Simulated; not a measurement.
# Collinear magnetic orders of NaNiO2, part 2 of 2

Aim: find out whether NaNiO2 carries moments, and which collinear order costs least.

Plane-wave spin-polarised DFT; first run at LDA with U = 4.8 eV on Ni d; each input names its own settings.

So far, largest site moment (μB): step 2 (start 1: ferro ++) 0.987; step 3 (run 2 (antiferro q=(1/2,1/2,0) +−+−)) 0.955; step 4 (start 3: antiferro q=(0,0,1/2) +−+−) 0.980.

### Step 5. Start 4: antiferro q=(1/2,1/2,1/2) +−+−

Level of this step: LDA with U = 4.8 eV on Ni d; plane-wave spin-polarised DFT, collinear, default PAW files, self-consistent single point.

A self-consistent run from these starting moments shows which magnetic state they lead to.

To compare like with like, the orbital state of the lowest run so far is carried over.

The cell is doubled to 16 atoms to hold this order.

This run holds the same structure in another cell (a 2.964 → 5.927 Å, b 2.971 → 3.040 Å, c 21.394 → 11.042 Å, α 91.1 → 84.3°, β 91.2 → 75.6°, γ 118.4 → 59.3°).

The input, input.yaml:

```yaml
crystal:
  lattice:
    - [5.9272311722, 0.0, 0.0]
    - [1.5523645429, 2.6142268846, 0.0]
    - [2.7480476461, -0.3583184307, 10.68904708]
  atoms:
    - { symbol: Na, position: [0.037883, 0.337793, 0.25003] }
    - { symbol: Na, position: [0.537883, 0.337793, 0.25003] }
    - { symbol: Na, position: [0.462117, 0.662207, 0.74997] }
    - { symbol: Na, position: [0.962117, 0.662207, 0.74997] }
    - { symbol: Ni, position: [0.75, 0.0, 0.5], spin: 2.0 }
    - { symbol: Ni, position: [0.25, 0.0, 0.5], spin: -2.0 }
    - { symbol: Ni, position: [0.0, 0.0, 0.0], spin: 2.0 }
    - { symbol: Ni, position: [0.5, 0.0, 0.0], spin: -2.0 }
    - { symbol: O, position: [0.6205205, 0.70146, 0.402238] }
    - { symbol: O, position: [0.1205205, 0.70146, 0.402238] }
    - { symbol: O, position: [0.8794795, 0.29854, 0.597762] }
    - { symbol: O, position: [0.3794795, 0.29854, 0.597762] }
    - { symbol: O, position: [0.7266265, 0.345167, 0.902291] }
    - { symbol: O, position: [0.2266265, 0.345167, 0.902291] }
    - { symbol: O, position: [0.7733735, 0.654833, 0.097709] }
    - { symbol: O, position: [0.2733735, 0.654833, 0.097709] }
magnetization:
  spin_polarized: true
kpoints:
  mp_grid: { grid: [6, 10, 3] }
hamiltonian:
  xc: lda
  hubbard:
    occupation_matrices:
      a2_more:
        matrix:
          - [0.9965, -0.0018, -0.0013, 0.0001, 0.0017]
          - [-0.0018, 0.7796, 0.0127, -0.0093, 0.1381]
          - [-0.0013, 0.0127, 0.9868, 0.0087, -0.0078]
          - [0.0001, -0.0093, 0.0087, 0.9878, 0.006]
          - [0.0017, 0.1381, -0.0078, 0.006, 0.9083]
      a2_less:
        matrix:
          - [0.9936, -0.0004, 0.0226, -0.0193, 0.0017]
          - [-0.0004, 0.6054, -0.012, 0.0146, 0.2752]
          - [0.0226, -0.012, 0.5917, 0.3491, -0.0095]
          - [-0.0193, 0.0146, 0.3491, 0.6939, 0.0055]
          - [0.0017, 0.2752, -0.0095, 0.0055, 0.8005]
      a3_more:
        matrix:
          - [0.9964, -0.0002, -0.0021, -0.0014, 0.0009]
          - [-0.0002, 0.9294, 0.0914, 0.0522, -0.0498]
          - [-0.0021, 0.0914, 0.8408, -0.0937, 0.0662]
          - [-0.0014, 0.0522, -0.0937, 0.9393, 0.0374]
          - [0.0009, -0.0498, 0.0662, 0.0374, 0.9583]
      a3_less:
        matrix:
          - [0.9936, 0.0194, 0.0101, 0.0087, 0.0166]
          - [0.0194, 0.6055, -0.0114, -0.0463, -0.3283]
          - [0.0101, -0.0114, 0.5888, -0.2983, -0.0191]
          - [0.0087, -0.0463, -0.2983, 0.7733, -0.0457]
          - [0.0166, -0.3283, -0.0191, -0.0457, 0.7189]
    sites:
      - { site: 4, l: d, u_eff: 4.8, starting_ns: [{ spin: up, occupation_matrix: a2_more }, { spin: down, occupation_matrix: a2_less }] }
      - { site: 5, l: d, u_eff: 4.8, starting_ns: [{ spin: up, occupation_matrix: a2_less }, { spin: down, occupation_matrix: a2_more }] }
      - { site: 6, l: d, u_eff: 4.8, starting_ns: [{ spin: up, occupation_matrix: a3_more }, { spin: down, occupation_matrix: a3_less }] }
      - { site: 7, l: d, u_eff: 4.8, starting_ns: [{ spin: up, occupation_matrix: a3_less }, { spin: down, occupation_matrix: a3_more }] }
    projectors: ortho-atomic
scf:
  occupations: { method: fermi_dirac, width: 0.1 }
  lower_state_search: "off"
checkpoint:
  write: ground.run
  compress: false
  write_wavefunctions: false
  write_every: 100000
```

On the command line:

```bash
> dft run input.yaml --threads 4 --pin off --max-ram 8192MiB --backend cpu --events-out ev --progress --plain --runs-dir out
```

Numbers of over 12 decimals in the logs are rounded to 6 here.

Log:

```text
[...]
Crystal: 16 atoms, lattice volume = 165.628 Å³
Basis set: ecut = 420 eV, 3215 PW (Γ)
Bands: 99, of which v1, the nominal top of the filled ones, is band 78 counted from 1 (77 counted from 0)
Symmetry: 1 space group operations
[...]
k-points: 92 of 180 (time reversal used)
[...]
Starting moments: Σ|m| = 8 μB on 4 of 16 sites
[...]
Free energy (F): -33391.924133 eV
[...]
Internal energy: -33391.827796 eV  (E = F + TS)
E sigma→0 (E₀):  -33391.875965 eV
Entropy (-TS):   -0.096336 eV (-6.021 meV/atom)
Fermi energy:    8.338736 eV
[...]
--- Specified on-site occupations, and those of the state reported ---
  electrons in the specified blocks: 33.3768 specified, 33.3802 found
[...]
Occupation matrices written to <dir>
[key lines of the parts left out:]
SCF converged after 24 iterations
Magnetization: 0.0000 μB (78.0000 up, 78.0000 down)
```

Run time: 71 s. Hardware: 4 threads of Arm Neoverse V2, shared host; peak memory 2.1 GiB; 4.7 min of CPU time.

The run ends antiferromagnetic, with moments up to 0.951 μB, 2.19 meV an atom above the first run in free energy.

### Step 6. Run 5 (antiferro +−)

The shells start from the occupation matrices of the lowest run so far, in the hope that the orders share one orbital state.

The input, input.yaml:

```yaml
crystal:
  lattice:
    - [2.9636155861, 0.0, 0.0]
    - [-1.4112510432, 2.6142268846, 0.0]
    - [-0.21556794, -0.3583184307, 10.68904708]
  atoms:
    - { symbol: Na, position: [0.663589, 0.337793, 0.25003] }
    - { symbol: Na, position: [0.336411, 0.662207, 0.74997] }
    - { symbol: Ni, position: [0.0, 0.0, 0.5], spin: 2.0 }
    - { symbol: Ni, position: [0.0, 0.0, 0.0], spin: -2.0 }
    - { symbol: O, position: [0.344739, 0.70146, 0.402238] }
    - { symbol: O, position: [0.655261, 0.29854, 0.597762] }
    - { symbol: O, position: [0.700711, 0.345167, 0.902291] }
    - { symbol: O, position: [0.299289, 0.654833, 0.097709] }
magnetization:
  spin_polarized: true
kpoints:
  mp_grid: { grid: [10, 10, 4] }
hamiltonian:
  xc: lda
  hubbard:
    occupation_matrices:
      a2_more:
        matrix:
          - [0.9965, -0.0018, -0.0013, 0.0001, 0.0017]
          - [-0.0018, 0.7796, 0.0127, -0.0093, 0.1381]
          - [-0.0013, 0.0127, 0.9868, 0.0087, -0.0078]
          - [0.0001, -0.0093, 0.0087, 0.9878, 0.006]
          - [0.0017, 0.1381, -0.0078, 0.006, 0.9083]
      a2_less:
        matrix:
          - [0.9936, -0.0004, 0.0226, -0.0193, 0.0017]
          - [-0.0004, 0.6054, -0.012, 0.0146, 0.2752]
          - [0.0226, -0.012, 0.5917, 0.3491, -0.0095]
          - [-0.0193, 0.0146, 0.3491, 0.6939, 0.0055]
          - [0.0017, 0.2752, -0.0095, 0.0055, 0.8005]
      a3_more:
        matrix:
          - [0.9964, -0.0002, -0.0021, -0.0014, 0.0009]
          - [-0.0002, 0.9294, 0.0914, 0.0522, -0.0498]
          - [-0.0021, 0.0914, 0.8408, -0.0937, 0.0662]
          - [-0.0014, 0.0522, -0.0937, 0.9393, 0.0374]
          - [0.0009, -0.0498, 0.0662, 0.0374, 0.9583]
      a3_less:
        matrix:
          - [0.9936, 0.0194, 0.0101, 0.0087, 0.0166]
          - [0.0194, 0.6055, -0.0114, -0.0463, -0.3283]
          - [0.0101, -0.0114, 0.5888, -0.2983, -0.0191]
          - [0.0087, -0.0463, -0.2983, 0.7733, -0.0457]
          - [0.0166, -0.3283, -0.0191, -0.0457, 0.7189]
    sites:
      - { site: 2, l: d, u_eff: 4.8, starting_ns: [{ spin: up, occupation_matrix: a2_more }, { spin: down, occupation_matrix: a2_less }] }
      - { site: 3, l: d, u_eff: 4.8, starting_ns: [{ spin: up, occupation_matrix: a3_less }, { spin: down, occupation_matrix: a3_more }] }
    projectors: ortho-atomic
scf:
  occupations: { method: fermi_dirac, width: 0.1 }
  lower_state_search: "off"
checkpoint:
  write: ground.run
  compress: false
  write_wavefunctions: false
  write_every: 100000
```

Log:

```text
[...]
Crystal: 8 atoms, lattice volume = 82.814 Å³
Basis set: ecut = 420 eV, 1589 PW (Γ)
Bands: 50, of which v1, the nominal top of the filled ones, is band 39 counted from 1 (38 counted from 0)
Symmetry: 2 space group operations
[...]
k-points: 204 of 400
[...]
Starting moments: Σ|m| = 4 μB on 2 of 8 sites
[...]
Free energy (F): -16695.972307 eV
[...]
Internal energy: -16695.921130 eV  (E = F + TS)
E sigma→0 (E₀):  -16695.946718 eV
Entropy (-TS):   -0.051178 eV (-6.397 meV/atom)
Fermi energy:    8.320154 eV
[...]
--- Specified on-site occupations, and those of the state reported ---
  electrons in the specified blocks: 16.6884 specified, 16.6894 found
[...]
Occupation matrices written to <dir>
[key lines of the parts left out:]
SCF converged after 22 iterations
Magnetization: -0.0007 μB (38.9997 up, 39.0003 down)
```

It took 34 s on 4 threads; peak memory 1.4 GiB; 2.2 min of CPU time.

The run ends antiferromagnetic, with moments up to 0.972 μB, 0.906 meV an atom above the first run in free energy.

### Step 7. Order 6, typed as antiferro q=(0,1/2,0) +−−+

To compare like with like, the orbital state of the lowest run so far is carried over.

The cell is doubled to 16 atoms to hold this order.

Changes to input.yaml since step 6:

```diff
@@ -3,13 +3,21 @@
     - [2.9636155861, 0.0, 0.0]
-    - [-1.4112510432, 2.6142268846, 0.0]
+    - [-2.8225020864, 5.2284537692, 0.0]
     - [-0.21556794, -0.3583184307, 10.68904708]
   atoms:
-    - { symbol: Na, position: [0.663589, 0.337793, 0.25003] }
-    - { symbol: Na, position: [0.336411, 0.662207, 0.74997] }
+    - { symbol: Na, position: [0.663589, 0.1688965, 0.25003] }
+    - { symbol: Na, position: [0.663589, 0.6688965, 0.25003] }
+    - { symbol: Na, position: [0.336411, 0.3311035, 0.74997] }
+    - { symbol: Na, position: [0.336411, 0.8311035, 0.74997] }
     - { symbol: Ni, position: [0.0, 0.0, 0.5], spin: 2.0 }
+    - { symbol: Ni, position: [0.0, 0.5, 0.5], spin: -2.0 }
     - { symbol: Ni, position: [0.0, 0.0, 0.0], spin: -2.0 }
-    - { symbol: O, position: [0.344739, 0.70146, 0.402238] }
-    - { symbol: O, position: [0.655261, 0.29854, 0.597762] }
-    - { symbol: O, position: [0.700711, 0.345167, 0.902291] }
-    - { symbol: O, position: [0.299289, 0.654833, 0.097709] }
+    - { symbol: Ni, position: [0.0, 0.5, 0.0], spin: 2.0 }
+    - { symbol: O, position: [0.344739, 0.35073, 0.402238] }
+    - { symbol: O, position: [0.344739, 0.85073, 0.402238] }
+    - { symbol: O, position: [0.655261, 0.14927, 0.597762] }
+    - { symbol: O, position: [0.655261, 0.64927, 0.597762] }
+    - { symbol: O, position: [0.700711, 0.1725835, 0.902291] }
+    - { symbol: O, position: [0.700711, 0.6725835, 0.902291] }
+    - { symbol: O, position: [0.299289, 0.3274165, 0.097709] }
+    - { symbol: O, position: [0.299289, 0.8274165, 0.097709] }
 magnetization:
@@ -17,3 +25,3 @@
 kpoints:
-  mp_grid: { grid: [10, 10, 4] }
+  mp_grid: { grid: [10, 5, 4] }
 hamiltonian:
@@ -51,4 +59,6 @@
     sites:
-      - { site: 2, l: d, u_eff: 4.8, starting_ns: [{ spin: up, occupation_matrix: a2_more }, { spin: down, occupation_matrix: a2_less }] }
-      - { site: 3, l: d, u_eff: 4.8, starting_ns: [{ spin: up, occupation_matrix: a3_less }, { spin: down, occupation_matrix: a3_more }] }
+      - { site: 4, l: d, u_eff: 4.8, starting_ns: [{ spin: up, occupation_matrix: a2_more }, { spin: down, occupation_matrix: a2_less }] }
+      - { site: 5, l: d, u_eff: 4.8, starting_ns: [{ spin: up, occupation_matrix: a2_less }, { spin: down, occupation_matrix: a2_more }] }
+      - { site: 6, l: d, u_eff: 4.8, starting_ns: [{ spin: up, occupation_matrix: a3_less }, { spin: down, occupation_matrix: a3_more }] }
+      - { site: 7, l: d, u_eff: 4.8, starting_ns: [{ spin: up, occupation_matrix: a3_more }, { spin: down, occupation_matrix: a3_less }] }
     projectors: ortho-atomic
```

Log:

```text
[...]
Crystal: 16 atoms, lattice volume = 165.628 Å³
Basis set: ecut = 420 eV, 3213 PW (Γ)
Bands: 99, of which v1, the nominal top of the filled ones, is band 78 counted from 1 (77 counted from 0)
Symmetry: 2 space group operations
[...]
k-points: 102 of 200
[...]
Starting moments: Σ|m| = 8 μB on 4 of 16 sites
[...]
Free energy (F): -33391.925404 eV
[...]
Internal energy: -33391.825291 eV  (E = F + TS)
E sigma→0 (E₀):  -33391.875347 eV
Entropy (-TS):   -0.100114 eV (-6.257 meV/atom)
Fermi energy:    8.321061 eV
[...]
--- Specified on-site occupations, and those of the state reported ---
  electrons in the specified blocks: 33.3768 specified, 33.3738 found
[...]
Occupation matrices written to <dir>
[key lines of the parts left out:]
SCF converged after 22 iterations
Magnetization: 0.0000 μB (78.0000 up, 78.0000 down)
```

Wall time 45 s (4 threads); peak memory 2.4 GiB; 3 min of CPU time.

The run ends antiferromagnetic, with moments up to 0.979 μB, 2.11 meV an atom above the first run in free energy.

### Step 8. Ranking

Lowest of the starts tried; no proof of the ground state. Ranking, by row:

```csv
typed order,final state,order kept,energy over the lowest (meV an atom),energy (meV a magnetic atom),largest moment (μB),net moment (μB a cell),atoms
ferro ++,ferromagnetic,yes,0,0,0.987,2,8
"antiferro q=(0,0,1/2) +-+-",antiferromagnetic,yes,0.464,1.856,0.98,0,16
antiferro +-,antiferromagnetic,yes,0.906,3.624,0.972,-0.001,8
"antiferro q=(1/2,1/2,0) +-+-",antiferromagnetic,yes,1.997,7.988,0.955,0,16
"antiferro q=(0,1/2,0) +--+",antiferromagnetic,yes,2.107,8.426,0.979,0,16
"antiferro q=(1/2,1/2,1/2) +-+-",antiferromagnetic,yes,2.186,8.744,0.951,0,16
```

### Step 9. What came out

| Item | Value |
| --- | --- |
| lowest state found | ferromagnetic (typed ferro ++) |
| largest site moment in that state | 0.987 μB |
| net moment a cell in that state | 2 μB |
| next state | antiferromagnetic, 1.86 meV a magnetic atom higher |

**Reading.** Of the runs that finished, the ferromagnetic state from the start «ferro ++» lies lowest, with moments up to 0.987 μB, 1.9 meV a magnetic atom below the next, an antiferromagnetic state. The two lowest states lie so close that the mesh, the functional or spin–orbit coupling could swap them. The moments on Ni change by no more than 4 % between the orders, so they keep their size. These are free energies at a smearing of 0.1 eV; extrapolated to zero width the step to the next state is 1.39 meV a magnetic atom.

What this leaves open: The k meshes of the cells are not all equivalent, which blurs small differences. Only free energies at a smearing of 0.1 eV are compared; with states at the Fermi level the differences shift at zero width. Only 6 distinct collinear end states were compared; further patterns, canted and longer-period orders are not in the ranking. The cell is a computed entry of a database, at its computed volume; whether it is the phase that this substance takes at low temperature was not checked, so the results belong to this structure alone. This state has no gap, for one spin at least. Whether the real crystal is a metal was not checked: correlation or a distortion that this level or cell lacks can open a gap in such compounds, and a U can create order in a metal.

[Logs and program files are shortened in this print: banners, set-up blocks, solver, clock and traceback lines can be left out without a mark of their own.]

[Logs are printed without paths, hosts, clocks, repeated set-up lines and the standing remarks that a program may print on its own settings, such as how far it seeks lower states.]

[Hosts, paths, dates, database ids (printed as entryN), source tags and the programs' standing remarks are cut or masked in the printed files.]

[Where a cell is said to come from a database of computed structures, the database is the Materials Project.]
